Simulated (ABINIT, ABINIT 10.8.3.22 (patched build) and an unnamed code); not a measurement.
# KF (Carobbiite): Bethe-Salpeter spectra with ABINIT

How far does the k mesh set the exciton binding of KF (Carobbiite)?

Program: ABINIT 10.8.3.22 (patched build) and the unnamed code. Level of theory: LDA and many-body steps on it, plane waves. Results are calculated unless marked as measured.

Most raw output is cut from this account.

## (1) Starting point

The structure is cubic, space group Fm-3m (No. 225). Conventional cell: a = 5.344 Å, b = 5.344 Å, c = 5.344 Å, α = 90.00°, β = 90.00°, γ = 90.00°. Nearest to K lie 6 F at 2.67 Å. F has 6 K at 2.67 Å nearest. Farther neighbours and most contacts between anions are not listed.

The cell and positions come from the Crystallography Open Database and are kept as given unless a step says otherwise.

## (2) Empty states on the mesh, 4×4×4 mesh, 38 bands

This step: ABINIT 10.8.3.22 (patched build); DFT, LDA, plane waves, norm-conserving pseudopotentials.

The sums over transitions need many empty states on a uniform mesh; this step solves for them.

Input file run.abi:

```
acell 3*1.0 Angstrom
rprim 
  0.000000000000 2.671850000000 2.671850000000
  2.671850000000 0.000000000000 2.671850000000
  2.671850000000 2.671850000000 0.000000000000
ntypat 2
znucl 19 9
natom 2
typat 1 2
xred 
  0.000000000000 0.000000000000 0.000000000000
  0.500000000000 0.500000000000 0.500000000000
pp_dirpath "pseudos"
pseudos "K.upf, F.upf"
ecut 36
ngkpt 4 4 4
nshiftk 1
shiftk 0 0 0
kptopt 1
chksymbreak 0
iscf -2
irdden 1
istwfk *1
nband 38
nbdbuf 4
tolwfr 1e-09
nstep 60
prtvol 0
indata_prefix "in"
outdata_prefix "out"
tmpdata_prefix "tmp"
```

Run with:

```console
$ abinit run.abi > log
```

This step gave:

```
gap                                                           : 5.822 eV
k of the valence top                                          : 0, 0, 0
k of the conduction bottom                                    : 0, 0, 0
least direct gap                                              : 5.822 eV
k points computed                                             : 8
lowest point of the top converged band, above the valence top : 39.65 eV
```

On this mesh the gap is 5.822 eV.

The density comes from a self-consistent run that is not shown.

## (3) Screening, 4×4×4 mesh, 34 bands, screening to 98 eV

The RPA dielectric matrix is built and inverted for each q.

This step: RPA screening on LDA, plane waves, norm-conserving pseudopotentials.

run.abi: that of step 2 with these lines changed.

```diff
@@ -20,10 +20,11 @@
 chksymbreak 0
-iscf -2
-irdden 1
 istwfk *1
-nband 38
-nbdbuf 4
-tolwfr 1e-09
-nstep 60
-prtvol 0
+occopt 1
+irdwfk 1
+optdriver 3
+nband 34
+ecuteps 3.6
+inclvkb 2
+awtr 1
+symchi 1
 indata_prefix "in"
```

Run with:

```console
$ abinit run.abi > log
```

This step gave:

- ε∞ with local fields, on this mesh, along the program's q direction: 1.948
- the same without local fields: 2.142
- plasma frequency: 24.05 eV
- plane waves in the screening matrix: 65

Local fields lower ε∞ by 9 %. On a Γ-centred mesh this coarse the value itself is usually too large, while a short band sum pulls it down.

## (4) Self-energy, 4×4×4 mesh, 34 bands, screening to 98 eV

The self-energy is evaluated for the states that the input lists, and the levels follow from it, in one-shot runs by the linearised quasiparticle equation.

This step: G0W0 on LDA, plane waves, norm-conserving pseudopotentials.

run.abi: that of step 3 with these lines changed.

```diff
@@ -23,8 +23,15 @@
 irdwfk 1
-optdriver 3
+optdriver 4
 nband 34
+gwcalctyp 0
+ecutsigx 36
+symsigma 1
+nkptgw 1
+kptgw 
+  0.0000000000 0.0000000000 0.0000000000
+bdgw 
+  6 12
 ecuteps 3.6
-inclvkb 2
-awtr 1
-symchi 1
+irdscr 1
+ppmodel 1
 indata_prefix "in"
```

Run with:

```console
$ abinit run.abi > log
```

Numbers from this step:

```
G0W0 gap on the points computed              : 9.96 eV
starting gap on the mesh                     : 5.822 eV
k of the valence top                         : 0, 0, 0
k of the conduction bottom                   : 0, 0, 0
least direct G0W0 gap on the computed points : 9.96 eV
```

The gap on the mesh goes from 5.82 eV to 9.96 eV, a correction of +4.14 eV.

The gap opens by 4.138 eV; the next steps shift the empty bands rigidly by 4.138 eV.

## (5) Excitons

Light makes an electron and a hole together. The Bethe-Salpeter equation adds their screened attraction and their exchange, in a window of bands around the gap.

This step: Bethe-Salpeter equation on LDA with a scissors shift, plane waves, norm-conserving pseudopotentials.

run.abi: that of step 4 with these lines changed.

```diff
@@ -23,15 +23,17 @@
 irdwfk 1
-optdriver 4
-nband 34
-gwcalctyp 0
-ecutsigx 36
-symsigma 1
-nkptgw 1
-kptgw 
-  0.0000000000 0.0000000000 0.0000000000
-bdgw 
-  6 12
+optdriver 99
+bs_calctype 1
+mbpt_sciss 4.138 eV
+bs_loband 6
+nband 12
+bs_exchange_term 1
+bs_coulomb_term 11
+bs_coupling 0
+bs_algorithm 1
+bs_freq_mesh 0 16 0.1 eV
+zcut 0.15 eV
 ecuteps 3.6
+ecutwfn 18
+inclvkb 2
 irdscr 1
-ppmodel 1
 indata_prefix "in"
```

Run with:

```console
$ abinit run.abi > log
```

This step gave:

| Property | Result |
| --- | --- |
| direct gap of the transition levels | 9.96 eV |
| transitions in the window | 768 |
| first strong exciton (over a fiftieth of the strongest listed) | 8.172 eV |
| lowest state | 8.172 eV |
| binding of the lowest state below the direct gap | 1.788 eV |
| Coulomb term of one mesh cell | 1.559 eV |

The binding is 1.1 times the screened Coulomb term of one mesh cell (1.56 eV), so it is not shown settled.

The lowest state lies at 8.172 eV, 1.788 eV under the direct gap.

Lines within 3 meV are set at the lowest of them, and the highest group, which the list may cut short, is left out. Lines of the exciton spectrum (strongest = 100):

```
position (eV)  lines merged  oscillator strength, relative
        8.172             1                             53
        8.176             2                            100
        9.332             1                             49
        9.339             2                             90
        9.821             1                            0.0
        9.837             2                            0.0
        9.880             1                            0.0
        9.890             1                            0.0
        9.927             1                            0.1
        9.932             1                            0.1
        9.937             1                            0.1
```

The ε₂ has structure finer than the step of the table below, so its rows give means over 0.5 eV, whole bins alone (the curve runs from 0 to 15.9 eV). Peaks (eV: height): BSE 8.20: 2.85, 9.30: 2.55, 10.40: 1.30, 11.20: 1.50, 12.30: 1.16, 13.80: 0.866; no electron-hole interaction 10.00: 0.504, 11.80: 2.09, 13.10: 1.85, 14.00: 2.72; Kohn-Sham, no shift 5.80: 0.525, 7.70: 2.05, 9.00: 1.90, 9.90: 2.62, 11.70: 1.57.

Mean over the three Cartesian directions of q; broadening 0.15 eV; transition window only. Limits: finite bands, cutoff and mesh; coarse k mesh; exciton not shown settled in the k mesh. The ε₂ by photon energy; means over each step:

```
photon energy (eV)      BSE  no electron-hole interaction  Kohn-Sham, no shift
               0.5   6.2e-4                        2.8e-4               8.6e-4
               1.0  0.00125                        5.4e-4               0.0018
               1.5  0.00193                        8.3e-4              0.00280
               2.0  0.00269                       0.00112              0.00392
               2.5  0.00355                       0.00143              0.00531
               3.0  0.00457                       0.00179              0.00704
               3.5  0.00580                       0.00218              0.00943
               4.0  0.00738                        0.0026               0.0130
               4.5  0.00947                       0.00311               0.0192
               5.0   0.0124                       0.00374               0.0352
               5.5   0.0167                       0.00444                0.163
               6.0   0.0237                       0.00531                0.283
               6.5   0.0367                       0.00646               0.0972
               7.0   0.0670                       0.00792                0.218
               7.5    0.187                       0.00993                 1.40
               8.0     1.46                        0.0130                0.892
               8.5    0.883                        0.0181                0.425
               9.0    0.796                        0.0296                 1.49
               9.5     1.42                        0.0897                 1.21
              10.0    0.432                         0.336                 2.05
              10.5    0.975                         0.104                 1.03
              11.0     1.06                         0.152                0.633
              11.5     1.08                         0.959                 1.14
              12.0    0.831                          1.30                0.964
              12.5     1.04                         0.390                0.505
              13.0    0.483                          1.24                0.433
              13.5    0.410                          1.19                0.322
              14.0    0.743                          2.02               0.0882
              14.5    0.511                          1.29               0.0334
              15.0    0.308                         0.590               0.0209
              15.5    0.329                         0.992               0.0150
```

## (6) Triplet (no exchange term)

run.abi: that of step 5 with these lines changed.

```diff
@@ -27,4 +27,4 @@
 bs_loband 6
-nband 12
-bs_exchange_term 1
+nband 10
+bs_exchange_term 0
 bs_coulomb_term 11
@@ -32,3 +32,3 @@
 bs_algorithm 1
-bs_freq_mesh 0 16 0.1 eV
+bs_freq_mesh 0 14 0.1 eV
 zcut 0.15 eV
```

Run with:

```console
$ abinit run.abi > log
```

The lowest triplet lies at 8.159 eV; without spin-orbit coupling triplets are dark, so no spectrum is read.

## (7) Beyond Tamm-Dancoff

run.abi: that of step 6 with these lines changed.

```diff
@@ -28,5 +28,5 @@
 nband 10
-bs_exchange_term 0
+bs_exchange_term 1
 bs_coulomb_term 11
-bs_coupling 0
+bs_coupling 1
 bs_algorithm 1
```

Run with:

```console
$ abinit run.abi > log
```

Numbers from this step:

```
direct gap of the transition levels              : 9.96 eV
transitions in the window                        : 384
lowest state                                     : 8.19 eV
binding of the lowest state below the direct gap : 1.770 eV
Coulomb term of one mesh cell                    : 1.559 eV
```

The binding is 1.1 times the screened Coulomb term of one mesh cell (1.56 eV), so it is not shown settled.

The lowest state lies at 8.190 eV, 1.770 eV under the direct gap.

## (8) RPA with local fields (no direct term)

run.abi: that of step 7 with these lines changed.

```diff
@@ -27,8 +27,8 @@
 bs_loband 6
-nband 10
+nband 12
 bs_exchange_term 1
-bs_coulomb_term 11
-bs_coupling 1
-bs_algorithm 1
-bs_freq_mesh 0 14 0.1 eV
+bs_coulomb_term 0
+bs_coupling 0
+bs_algorithm 2
+bs_freq_mesh 0 16 0.1 eV
 zcut 0.15 eV
@@ -38,2 +38,4 @@
 irdscr 1
+bs_haydock_niter 300
+bs_haydock_tol -0.02 0
 indata_prefix "in"
```

Run with:

```console
$ abinit run.abi > log
```

This step gave:

- direct gap of the transition levels: 9.96 eV
- transitions in the window: 768

The ε₂ has structure finer than the step of the table below, so its rows give means over 0.5 eV, whole bins alone (the curve runs from 0 to 15.9 eV). Peaks (eV: height): BSE 10.00: 0.478, 11.80: 1.90, 13.20: 1.58, 14.00: 2.52; no electron-hole interaction 10.00: 0.504, 11.80: 2.09, 13.10: 1.85, 14.00: 2.72; Kohn-Sham, no shift 5.80: 0.525, 7.70: 2.05, 9.00: 1.90, 9.90: 2.62, 11.70: 1.57.

Mean over the three Cartesian directions of q; broadening 0.15 eV; transition window only. Limits: finite bands, cutoff and mesh; coarse k mesh. ε₂ against photon energy; means over each step:

```
photon energy (eV)      BSE  no electron-hole interaction  Kohn-Sham, no shift
               0.5   2.8e-4                        2.8e-4               8.6e-4
               1.0   5.2e-4                        5.4e-4               0.0018
               1.5   7.8e-4                        8.3e-4              0.00280
               2.0  0.00108                       0.00112              0.00392
               2.5  0.00138                       0.00143              0.00531
               3.0  0.00173                       0.00179              0.00704
               3.5  0.00210                       0.00218              0.00943
               4.0  0.00251                        0.0026               0.0130
               4.5  0.00300                       0.00311               0.0192
               5.0  0.00357                       0.00374               0.0352
               5.5  0.00425                       0.00444                0.163
               6.0  0.00511                       0.00531                0.283
               6.5  0.00614                       0.00646               0.0972
               7.0  0.00752                       0.00792                0.218
               7.5  0.00939                       0.00993                 1.40
               8.0   0.0122                        0.0130                0.892
               8.5   0.0170                        0.0181                0.425
               9.0   0.0276                        0.0296                 1.49
               9.5   0.0829                        0.0897                 1.21
              10.0    0.316                         0.336                 2.05
              10.5   0.0959                         0.104                 1.03
              11.0    0.132                         0.152                0.633
              11.5    0.781                         0.959                 1.14
              12.0     1.26                          1.30                0.964
              12.5    0.361                         0.390                0.505
              13.0     1.01                          1.24                0.433
              13.5     1.12                          1.19                0.322
              14.0     1.94                          2.02               0.0882
              14.5     1.47                          1.29               0.0334
              15.0    0.647                         0.590               0.0209
              15.5    0.985                         0.992               0.0150
```

## (9) Dielectric constant by perturbation theory

This step: unnamed code; DFT, LDA, linear response to an electric field, plane waves, PAW.

ε∞ sets how strongly the crystal screens. Perturbation theory gives it with local fields and without a sum over empty bands.

Input file input.yaml:

```yaml
crystal:
  lattice:
    - [0.0, 2.67185, 2.67185]
    - [2.67185, 0.0, 2.67185]
    - [2.67185, 2.67185, 0.0]
  atoms:
    - { symbol: K, position: [0.0, 0.0, 0.0] }
    - { symbol: F, position: [0.5, 0.5, 0.5] }
kpoints:
  mp_grid: { grid: [8, 8, 8] }
hamiltonian:
  xc: lda
scf:
  occupations: { method: fixed }
dielectric: {}
```

Run with:

```console
$ dft run input.yaml --threads 1 --pin off --max-ram 1382MiB --backend cpu --events-out ev --progress --plain --runs-dir out
```

Run time: 4 s. Hardware: 1 thread; peak memory 0.36 GiB.

The field response gives a mean ε∞ of 2.02, which the model screening below takes as its input.

## (10) Model screening

This step: ABINIT 10.8.3.22 (patched build); Bethe-Salpeter equation on LDA with a scissors shift, plane waves, norm-conserving pseudopotentials.

run.abi: that of step 8 with these lines changed.

```diff
@@ -29,3 +29,3 @@
 bs_exchange_term 1
-bs_coulomb_term 0
+bs_coulomb_term 21
 bs_coupling 0
@@ -37,3 +37,4 @@
 inclvkb 2
-irdscr 1
+mdf_epsinf 2.02
+irdden 1
 bs_haydock_niter 300
```

Run with:

```console
$ abinit run.abi > log
```

This step gave:

* direct gap of the transition levels: 9.96 eV
* transitions in the window: 768
* Coulomb term of one mesh cell: 1.500 eV

## (11) Empty states on the mesh, 6×6×6 mesh, 22 bands

This step: DFT, LDA, plane waves, norm-conserving pseudopotentials.

Input file run.abi:

```
acell 3*1.0 Angstrom
rprim 
  0.000000000000 2.671850000000 2.671850000000
  2.671850000000 0.000000000000 2.671850000000
  2.671850000000 2.671850000000 0.000000000000
ntypat 2
znucl 19 9
natom 2
typat 1 2
xred 
  0.000000000000 0.000000000000 0.000000000000
  0.500000000000 0.500000000000 0.500000000000
pp_dirpath "pseudos"
pseudos "K.upf, F.upf"
ecut 36
ngkpt 6 6 6
nshiftk 1
shiftk 0.11 0.21 0.31
kptopt 3
chksymbreak 0
iscf -2
irdden 1
istwfk *1
nband 22
nbdbuf 4
tolwfr 1e-09
nstep 60
prtvol 0
indata_prefix "in"
outdata_prefix "out"
tmpdata_prefix "tmp"
```

Run with:

```console
$ abinit run.abi > log
```

Numbers from this step:

* gap: 5.881 eV
* k of the valence top: 0.0183, 0.035, 0.0517
* k of the conduction bottom: 0.0183, 0.035, 0.0517
* least direct gap: 5.881 eV
* k points computed: 216
* lowest point of the top converged band, above the valence top: 20.08 eV

On this mesh the gap is 5.881 eV.

## (12) Denser, shifted k mesh (6×6×6)

This step: Bethe-Salpeter equation on LDA with a scissors shift, plane waves, norm-conserving pseudopotentials.

run.abi: that of step 11 with these lines changed.

```diff
@@ -20,10 +20,23 @@
 chksymbreak 0
-iscf -2
+istwfk *1
+occopt 1
+irdwfk 1
+optdriver 99
+bs_calctype 1
+mbpt_sciss 4.138 eV
+bs_loband 6
+nband 12
+bs_exchange_term 1
+bs_coulomb_term 21
+bs_coupling 0
+bs_algorithm 2
+bs_freq_mesh 0 16 0.1 eV
+zcut 0.15 eV
+ecuteps 3
+ecutwfn 18
+inclvkb 2
+mdf_epsinf 2.02
 irdden 1
-istwfk *1
-nband 22
-nbdbuf 4
-tolwfr 1e-09
-nstep 60
-prtvol 0
+bs_haydock_niter 300
+bs_haydock_tol -0.02 0
 indata_prefix "in"
```

Run with:

```console
$ abinit run.abi > log
```

Numbers from this step:

| Quantity | Value |
| --- | --- |
| direct gap of the transition levels | 10.02 eV |
| transitions in the window | 2592 |
| Coulomb term of one mesh cell | 1.000 eV |

(Continued in part 2 of 2.)

[Paths, hosts, dates, memory and timing lines, banners, echoed tables and standing remarks are left out of the program output.]

[Logs are printed without paths, hosts, clocks, repeated set-up lines and the standing remarks that a program may print on its own settings, such as how far it seeks lower states.]

[Runs of the session that timed out or met a known fault of the program may be left out.]

[Hosts, paths, dates, database ids (printed as entryN), source tags and the programs' standing remarks are cut or masked in the printed files.]

[G0W0 gaps are taken among the corrected bands and points alone; a level outside them can change the order at an edge.]

[Where the unnamed code stands beside ABINIT at settings called matched, ABINIT's density can come from a denser mesh and the files from another edition; pairs whose starting gaps differed by over 0.03 eV were left out, so agreement reads better than it is.]
